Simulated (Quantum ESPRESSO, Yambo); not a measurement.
# CsI (Pm-3m): G0W0 in Yambo against the bands, part 2 of 2

How does the gap of CsI (Pm-3m) converge in the bands?

Yambo 5.3.0; PBE and many-body steps on it, plane waves. Known limits of the many-body steps: not at the basis limit; no spin-orbit coupling.

So far. Step 4 (117 bands): Against the run before, the gap moves by +0.079 eV.

## 5. 201 bands

Level of this step: G0W0 on PBE, plane waves, norm-conserving pseudopotentials (Yambo).

Input file gw4.in:

```
HF_and_locXC
gw0
dyson
ppa
em1d
rim_cut
RandQpts= 1000000
RandGvec= 1 RL
EXXRLvcs= 76 Ry
VXCRLvcs= 304 Ry
Chimod= "HARTREE"
% BndsRnXp
 1 | 201 |
%
NGsBlkXp= 11 Ry
% LongDrXp
 1 | 1 | 1 |
%
% GbndRnge
 1 | 201 |
%
DysSolver= "n"
ExtendOut
PPAPntXp= 27.21138 eV
% QPkrange
 6 | 6 | 16 | 19 |
 1 | 1 | 16 | 19 |
%
```

On the command line:

```
OMP_NUM_THREADS=1 mpirun -n 8 yambo -F gw4.in -J gw4 -C gw4 > gw4.log
```

Log:

```text
 Yambo, version 5.3.0

 [02] CORE Variables Setup
 =========================

  [... cell, symmetries and grids as in the set-up ...]

  [02.05] Energies & Occupations
  ==============================

  [X] === General ===
  [X] Electronic Temperature                        :  0.000000  0.000000 [eV K]
  [X] Bosonic    Temperature                        :  0.000000  0.000000 [eV K]
  [X] Finite Temperature mode                       : no
  [X] El. density                                   :  0.35700E+24 [cm-3]
[...]
QP @ state[ 1 ] b range                          :  16  19
   QP @ state[ 2 ] K range                          :   6   6
   QP @ state[ 2 ] b range                          :  16  19
   GF energies kind                                 : Perdew, Burke & Ernzerhof(X)+Perdew, Burke & Ernzerhof(C)
   GF WF`s kind                                     : Perdew, Burke & Ernzerhof(X)+Perdew, Burke & Ernzerhof(C)
   Xs energies kind                                 : Perdew, Burke & Ernzerhof(X)+Perdew, Burke & Ernzerhof(C)
   Xs WF`s kind                                     : Perdew, Burke & Ernzerhof(X)+Perdew, Burke & Ernzerhof(C)

 [11] Game Over & Game summary
```

This step gave:

```
G0W0 gap on the points computed              : 5.697 eV
starting gap on the mesh                     : 3.887 eV
k of the valence top                         : 0, -0.5, -0.5
k of the conduction bottom                   : 0, 0, 0
least direct G0W0 gap on the computed points : 5.797 eV
```

Against the run before, the gap moves by +0.111 eV.

## 6. 301 bands

gw5.in, as its differences from gw4.in of step 5:

```diff
@@ -12,3 +12,3 @@
 % BndsRnXp
- 1 | 201 |
+ 1 | 301 |
 %
@@ -19,3 +19,3 @@
 % GbndRnge
- 1 | 201 |
+ 1 | 301 |
 %
```

On the command line:

```
OMP_NUM_THREADS=1 mpirun -n 8 yambo -F gw5.in -J gw5 -C gw5 > gw5.log
```

Log:

```text
 Yambo, version 5.3.0

 [02] CORE Variables Setup
 =========================

  [... cell, symmetries and grids as in the set-up ...]

  [02.05] Energies & Occupations
  ==============================

  [X] === General ===
  [X] Electronic Temperature                        :  0.000000  0.000000 [eV K]
  [X] Bosonic    Temperature                        :  0.000000  0.000000 [eV K]
  [X] Finite Temperature mode                       : no
  [X] El. density                                   :  0.35700E+24 [cm-3]
[...]
QP @ state[ 1 ] b range                          :  16  19
   QP @ state[ 2 ] K range                          :   6   6
   QP @ state[ 2 ] b range                          :  16  19
   GF energies kind                                 : Perdew, Burke & Ernzerhof(X)+Perdew, Burke & Ernzerhof(C)
   GF WF`s kind                                     : Perdew, Burke & Ernzerhof(X)+Perdew, Burke & Ernzerhof(C)
   Xs energies kind                                 : Perdew, Burke & Ernzerhof(X)+Perdew, Burke & Ernzerhof(C)
   Xs WF`s kind                                     : Perdew, Burke & Ernzerhof(X)+Perdew, Burke & Ernzerhof(C)

 [11] Game Over & Game summary
```

Numbers from this step:

```yaml
g0w0_gap_on_the_points_computed: 5.751 eV
starting_gap_on_the_mesh: 3.887 eV
k_of_the_valence_top: 0, -0.5, -0.5
k_of_the_conduction_bottom: 0, 0, 0
least_direct_g0w0_gap_on_the_computed_points: 5.850 eV
```

Against the run before, the gap moves by +0.053 eV.

## 7. 414 bands

gw6.in, as its differences from gw5.in of step 6:

```diff
@@ -12,3 +12,3 @@
 % BndsRnXp
- 1 | 301 |
+ 1 | 414 |
 %
@@ -19,3 +19,3 @@
 % GbndRnge
- 1 | 301 |
+ 1 | 414 |
 %
```

On the command line:

```
OMP_NUM_THREADS=1 mpirun -n 8 yambo -F gw6.in -J gw6 -C gw6 > gw6.log
```

Log:

```text
 Yambo, version 5.3.0

 [02] CORE Variables Setup
 =========================

  [... cell, symmetries and grids as in the set-up ...]

  [02.05] Energies & Occupations
  ==============================

  [X] === General ===
  [X] Electronic Temperature                        :  0.000000  0.000000 [eV K]
  [X] Bosonic    Temperature                        :  0.000000  0.000000 [eV K]
  [X] Finite Temperature mode                       : no
  [X] El. density                                   :  0.35700E+24 [cm-3]
[...]
QP @ state[ 1 ] b range                          :  16  19
   QP @ state[ 2 ] K range                          :   6   6
   QP @ state[ 2 ] b range                          :  16  19
   GF energies kind                                 : Perdew, Burke & Ernzerhof(X)+Perdew, Burke & Ernzerhof(C)
   GF WF`s kind                                     : Perdew, Burke & Ernzerhof(X)+Perdew, Burke & Ernzerhof(C)
   Xs energies kind                                 : Perdew, Burke & Ernzerhof(X)+Perdew, Burke & Ernzerhof(C)
   Xs WF`s kind                                     : Perdew, Burke & Ernzerhof(X)+Perdew, Burke & Ernzerhof(C)

 [11] Game Over & Game summary
```

Numbers from this step:

```yaml
g0w0_gap_on_the_points_computed: 5.777 eV
starting_gap_on_the_mesh: 3.887 eV
k_of_the_valence_top: 0, -0.5, -0.5
k_of_the_conduction_bottom: 0, 0, 0
least_direct_g0w0_gap_on_the_computed_points: 5.876 eV
```

Against the run before, the gap moves by +0.026 eV.

## 8. Side by side

```tsv
run	mesh	bands	screening cutoff (eV)	DFT gap (eV)	gap on the mesh (eV)	direct (eV)
40 bands	4×4×4	40	149.7	3.887	5.516	5.624
66 bands	4×4×4	66	149.7	3.887	5.508	5.613
117 bands	4×4×4	117	149.7	3.887	5.587	5.688
201 bands	4×4×4	201	149.7	3.887	5.697	5.797
301 bands	4×4×4	301	149.7	3.887	5.751	5.850
414 bands	4×4×4	414	149.7	3.887	5.777	5.876
```

## 9. Summary of results

```yaml
40_bands: 5.516 eV
66_bands: 5.508 eV
117_bands: 5.587 eV
201_bands: 5.697 eV
301_bands: 5.751 eV
414_bands: 5.777 eV
known_limits: not at the basis limit; no spin-orbit coupling
```

What this shows: The setting moved: bands. From 40 bands to 414 bands the gap moves by +0.26 eV. The last step still moves it by +0.026 eV. Bands and screening cutoff are coupled, so a series along one setting does not show full convergence. Bands and cutoff are finite, so the gap is not at the basis limit. The miss can reach some tenths of an eV and take either sign; the mesh is an error of its own. In the G0W0 runs levels were corrected at 2 k points alone, so a gap called «on the mesh» is the least over those, and an edge elsewhere would be missed. The many-body steps are scalar-relativistic: spin-orbit coupling is not in them.

[Paths, hosts, dates, memory and timing lines, banners, echoed tables and standing remarks are left out of the program output.]

[Logs are printed without paths, hosts, clocks, repeated set-up lines and the standing remarks that a program may print on its own settings, such as how far it seeks lower states.]

[Runs of the session that timed out or met a known fault of the program may be left out.]

[Hosts, paths, dates, database ids (printed as entryN), source tags and the programs' standing remarks are cut or masked in the printed files.]

[This study's Quantum ESPRESSO runs used version 7.5.]
